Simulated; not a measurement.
# Cost against accuracy in the optics of KHgClF2 (model structure), part 2 of 2

Aim: to see which settings the spectrum of KHgClF2 (model structure) depends on, and what each costs. The cell was made here by substitution or stacking, whether or not such a phase is known. It was built so: 1 of the 3 F atoms of the cell replaced by Cl in the Cmmm structure of KHgF3.

DFT, PBE, plane-wave PAW, default files, scalar-relativistic, independent-particle optical response without local fields.

So far, electronic dielectric constant ε∞, mean over x, y and z (by symmetry where fewer were run): step 3 (spectrum) 3.58.

## Step 7: Sum at the mesh points, 5×6×6

Without k·p interpolation the sum runs over the mesh points alone, as most programs do it; it is cheaper and noisier.

The input, input.yaml:

```yaml
crystal:
  lattice:
    - [3.761779635, -3.7591696959, 0.0]
    - [3.2614441499, 3.2652079111, 0.0]
    - [0.0, 0.0, 4.6150419863]
  atoms:
    - { symbol: Hg, position: [0.5, 0.5, 0.0] }
    - { symbol: K, position: [0.0, 0.0, 0.5] }
    - { symbol: Cl, position: [0.0, 0.5, 0.0] }
    - { symbol: F, position: [0.5, 0.0, 0.0] }
    - { symbol: F, position: [0.5, 0.5, 0.5] }
kpoints:
  mp_grid: { grid: [4, 5, 5] }
scf:
  occupations: { method: fixed }
hamiltonian:
  xc: pbe
  pseudopotentials: { kind: paw }
output:
  optics:
    e_range: [0, 30]
    de: 0.05
    sigma: 0.2
    nscf_kmesh: { grid: [5, 6, 6] }
    kdotp_interpolation: "off"
    bands: auto
```

On the command line:

```
> dft run input.yaml --threads 2 --pin off --max-ram 5120MiB --backend cpu --events-out ev --progress --plain --runs-dir out
```

Numbers of over 12 decimals in the logs are rounded to 6 here.

Output:

```text
[...]
Crystal: 5 atoms, lattice volume = 113.268 Å³
Basis set: ecut = 420 eV, 2209 PW (Γ)
Bands: 30, of which v1, the nominal top of the filled ones, is band 25 counted from 1 (24 counted from 0)
[...]
k-points: 33 of 100
[...]
SCF 1 converged in 11 iterations: F = -18050.132524 eV  dr2 = 3.00e-12
[...]
SCF converged after 11 iterations
Free energy (F): -18050.132524 eV
[...]
Fermi energy:    3.483177 eV
[...]
(head of the table of spectra)
# eps_inf(xx yy zz) = 3.701476 3.701179 3.332548
# eps_inf_bands = all
# eps_inf_summed_bands(xx yy zz) = 3.673326 3.673031 3.304705
# eps_inf_completed(xx yy zz) = 3.701476 3.701179 3.332548
# k_sum = mesh_points (output.optics.kdotp_interpolation: off)
# eps_inf_relative_error = 0.0064
# f_sum_n_eff(xx yy zz) = 34.906582 34.906794 34.957774 of n_electrons = 50.000000
# f_sum_n_eff_momentum_only(xx yy zz) = 29.507170 29.507422 29.529973
# n_bands = 113
# n_bands_set_by = photon_energy
# valid_up_to_ev = 44.833531
# evaluated_top_ev = 159.950000
# all_electron_strengths = true
# band_completion = completed
# lanczos_steps = 5
# wanted_up_to_ev = 32.072382
```

It took 92 s on 2 threads of AMD EPYC 7571, shared host; peak memory 0.97 GiB; 3 min of CPU time.

Read-outs, printed or worked out from the files:

* electronic dielectric constant ε∞, mean over x, y and z (by symmetry where fewer were run): 3.578
* centre of weight of the strongest loss peak in the window: 23.70 eV
* least direct gap on the mesh: 2.091 eV
* bands summed: 113
* spectra valid up to: 44.83 eV
* electrons in the f-sum: 34.91

The sum runs over mesh points 0.24 Å⁻¹ apart with no interpolation, so peaks are partly noise of the mesh and static values carry its error.

The Im ε, E ∥ x or y has structure finer than the step of the table below, so its rows give means over 1 eV, whole bins alone (the curve runs from 0 to 30 eV). Peaks (eV: height): base run 4.1: 4.94, 8.8: 2.76, 20.9: 2.06; sum at the mesh points, 5×6×6 4.3: 5.51, 8.9: 2.72, 20.9: 2.02.

The runs together, line E ∥ x or y. Table of Im ε, E ∥ x or y by photon energy; means over each step:

```csv
photon energy (eV),base run,"sum at the mesh points, 5×6×6"
1,0,0
2,0.230,0.198
3,1.53,1.68
4,4.02,3.89
5,2.01,2.04
6,0.857,0.914
7,0.835,0.611
8,1.64,1.76
9,2.38,2.51
10,2.01,1.91
11,1.81,1.73
12,1.62,1.73
13,1.37,1.36
14,1.07,1.02
15,1.20,1.24
16,0.871,0.851
17,0.550,0.541
18,0.801,0.813
19,0.916,0.913
20,1.26,1.25
21,1.81,1.85
22,1.15,1.13
23,0.875,0.860
24,0.565,0.561
25,0.493,0.520
26,0.474,0.437
27,0.469,0.484
28,0.494,0.494
29,0.407,0.413
```

ε∞ stays at 3.58, the least direct gap stays at 2.09 eV and the centre of weight of the strongest loss peak stays at 23.7 eV, in 25 % of the base run's time.

## Step 8: Another setting tried

In this try the input is made faulty on purpose, to show what that does.

Edit input.yaml of step 7 so:

```diff
@@ -15,2 +15,3 @@
   occupations: { method: fixed }
+  max_iter: 60
 hamiltonian:
@@ -23,4 +24,4 @@
     sigma: 0.2
-    nscf_kmesh: { grid: [5, 6, 6] }
-    kdotp_interpolation: "off"
+    nscf_kmesh: { grid: [6, 6, 6] }
     bands: auto
+    scheme: cold
```

Output:

```text
Error: YAML parse error: error: line 27 column 13: output.optics.scheme: cold is refused: its kernel is skewed, so a line and its antiresonant partner do not cancel as a pair of levels closes, which can overweight such pairs tenfold and more. Type one of fermi_dirac, gaussian, methfessel_paxton (the default is gaussian). cold is still served as scf.occupations.method
  --> <input>:27:13
   |
25 |     nscf_kmesh: { grid: [6, 6, 6] }
26 |     bands: auto
27 |     scheme: cold
```

Elapsed: 0.05 s, on 2 threads; peak memory 0.03 GiB.

The run ended with an error.

The fault put into the input: cold smearing asked as the line shape (output.optics.scheme = "cold").

The base run's input doesn't have this fault.

## Step 9: Cost and result

Missteps, static runs and runs along another axis are left out of this table.

Times are for 2 threads of AMD EPYC 7571, shared host. Results by setting:

```csv
no.,run,least direct gap on the mesh (eV),"electronic dielectric constant ε∞, mean over x, y and z (by symmetry where fewer were run)",time,memory (GiB)
1,spectrum,2.091,3.577,6.1 min,2.3
2,"coarser mesh, 2×2×2",2.091,3.579,66 s,0.88
3,bands for a narrow window,2.091,3.577,3.6 min,1.4
4,"strain, x +3.0 %, y +3.0 %",1.755,3.585,6.6 min,2.3
5,"sum at the mesh points, 5×6×6 (k not converged)",2.091,3.578,92 s,0.97
```

## Step 10: Results

```json
{
 "electronic dielectric constant ε∞, mean over x, y and z (by symmetry where fewer were run) (independent particles)": "3.58",
 "absorption onset, first axis (α over 10⁴ cm⁻¹, or the direct gap if that lies higher)": "2.10 eV",
 "main peak of Im epsilon, first axis": "4.09 eV",
 "centre of weight of the strongest loss peak in the window, first axis": "23.7 eV",
 "photocurrent from vertical transitions in a film 500 nm thick on a perfect mirror (two passes), AM1.5G, no front reflection, all carriers collected": "11.8 mA/cm²"
}
```

ε∞ changes by under 1 % in “strain, x +3.0 %, y +3.0 %”, “coarser mesh, 2×2×2”, “sum at the mesh points, 5×6×6” and “bands for a narrow window”. Absorption passes 10⁴ cm⁻¹ from the direct gap on, 2.09 eV, inside the visible range. Across the runs of step 9 the least direct gap on the mesh runs from 1.76 eV (strain, x +3.0 %, y +3.0 %) to 2.09 eV (spectrum), while the wall time spans a factor of 6.0. Excitons and phonon-assisted transitions are missing, and so are local fields; PBE gaps are as a rule too small, which pulls the onset down and ε∞ up, while the missing spin-orbit coupling works the other way with such heavy atoms. In the base run ε includes the program's bounded estimate of what the bands above those summed add. Spin-orbit coupling is left out although heavy atoms are present.

[Logs are printed without paths, hosts, clocks, repeated set-up lines and the standing remarks that a program may print on its own settings, such as how far it seeks lower states.]

[Hosts, paths, dates, database ids (printed as entryN), source tags and the programs' standing remarks are cut or masked in the printed files.]
